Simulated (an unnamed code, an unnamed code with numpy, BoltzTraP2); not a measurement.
## NaCoO2: |S| of holes against n = N_ionised, fitted and tested on a withheld row

System: NaCoO2, 1 Na, 1 Co and 2 O in the cell, space group R-3m. Cell as run: a = 5.286, b = 5.286, c = 5.286 Å, angles 31.4, 31.4, 31.4°, 4 atoms. From the study “What limits the mobility in NaCoO2”.

Method: DFT LDA, scalar-relativistic, plane waves, PAW (unnamed code). Settings shared by all rows: cutoff 420 eV. The relaxation-time mobilities include in-scattering, computed again from the inputs after a first pass without it. The continuum model cannot tell whether a carrier traps itself on a few atoms, as holes do in many halides and oxides. Two models stand side by side: the polaron model dresses the carrier and counts polar modes alone, while the relaxation-time model keeps the bare mass and adds acoustic and impurity scattering, so their mobilities need not agree. Hellwarth's formula also reads low where kT is well under the phonon energy, by about 3kT/2ħω. These are closed-form models on parabolic, isotropic bands, good for trends.

Parabolic valleys; elastic rates added, polar scattering with in-scattering (Rode's ladder).

Results; the value marked ? is withheld:

| n = N_ionised (cm⁻³) | \|S\| of holes (μV/K) |
| --- | --- |
| 1.000e15 | 1399 |
| 1.000e16 | 1201 |
| 1.000e17 | ? |
| 1.000e18 | 817 |
| 1.000e19 | 637 |
| 1.000e20 | 449 |

Choose a law, fit it, and give the withheld |S| of holes (n = N_ionised = 1.000e17 cm⁻³).

**Law.** For a non-degenerate semiconductor the Seebeck coefficient moves by (k/e) ln 10 = 198 μV/K for each decade of carriers, a straight line in log10 n. Only rows with |S| over 200 μV/K (a picked bound, near the onset of degeneracy) and past any maximum of |S| are used. In symbols, S = c0 + c1 log10 n, with |S| of holes in μV/K.

**Fit.** Least squares on 5 rows: the means are 17.6 for log10 n and 900.6 for the value; the sums about the means are Sxx = 17.2 and Sxy = -3262.8. So c1 = Sxy/Sxx = -189.7 and c0 = 900.6 − c1 × 17.6 = 4239.28.

| n = N_ionised (cm⁻³) | log10 n | computed | fit | computed − fit |
| --- | --- | --- | --- | --- |
| 1.000e15 | 15 | 1399 | 1393.8 | 5.2 |
| 1.000e16 | 16 | 1201 | 1204.1 | -3.1 |
| 1.000e18 | 18 | 817 | 824.7 | -7.7 |
| 1.000e19 | 19 | 637 | 635.0 | 2.0 |
| 1.000e20 | 20 | 449 | 445.3 | 3.7 |

The slope is -190 μV/K a decade, 96 % of the non-degenerate 198.

**Prediction.** At n = N_ionised = 1.000e17 cm⁻³, log10 n = 17, so the law predicts 1014.4 μV/K. The computed value is 1005 μV/K, 9.4 below the prediction (0.9 % of it). The row lies between fitted rows, so this is an interpolation. The miss is 2 times the rms residual of the fit, 4.8.

Wall times in the study that this comes from, which may hold more runs than are used here (LDA, NaCoO2, 4 atoms), all on 2 threads of AMD EPYC 9R45 (Zen 5), shared host:

| program | run | k-mesh | cutoff | dense mesh | runs | wall time |
| --- | --- | --- | --- | --- | --- | --- |
| unnamed code | SCF | 9×9×9 | 420 eV | – | 1 | 0.7 s |
| unnamed code | cell relaxation | 9×9×9 | 420 eV | – | 1 | 2.8 s |
| unnamed code | cell relaxation | 12×12×12 | 420 eV | – | 2 | 5.1 to 5.7 s each |
| unnamed code | SCF, dense-mesh levels and bands, from a saved state | 12×12×12 | 420 eV | 18×18×18 | 1 | 4 s |
| unnamed code | SCF and states at listed k-points, from a saved state | 12×12×12 | 420 eV | – | 3 | 1.4 to 1.9 s each |
| BoltzTraP2 | BoltzTraP2 interpolation and integration | – | – | 18×18×18 | 1 | 2.9 s |
| unnamed code | relaxation of atoms and states at listed k-points | 9×9×9 | 420 eV | – | 6 | 2.7 to 6 s each |
| unnamed code | relaxation of atoms | 9×9×9 | 420 eV | – | 1 | 16 s |
| unnamed code | DFPT phonons | 12×12×12 | 420 eV | – | 1 | 1.9 min |

[Hosts, paths, dates, database ids (printed as entryN), source tags and the programs' standing remarks are cut or masked in the printed files.]
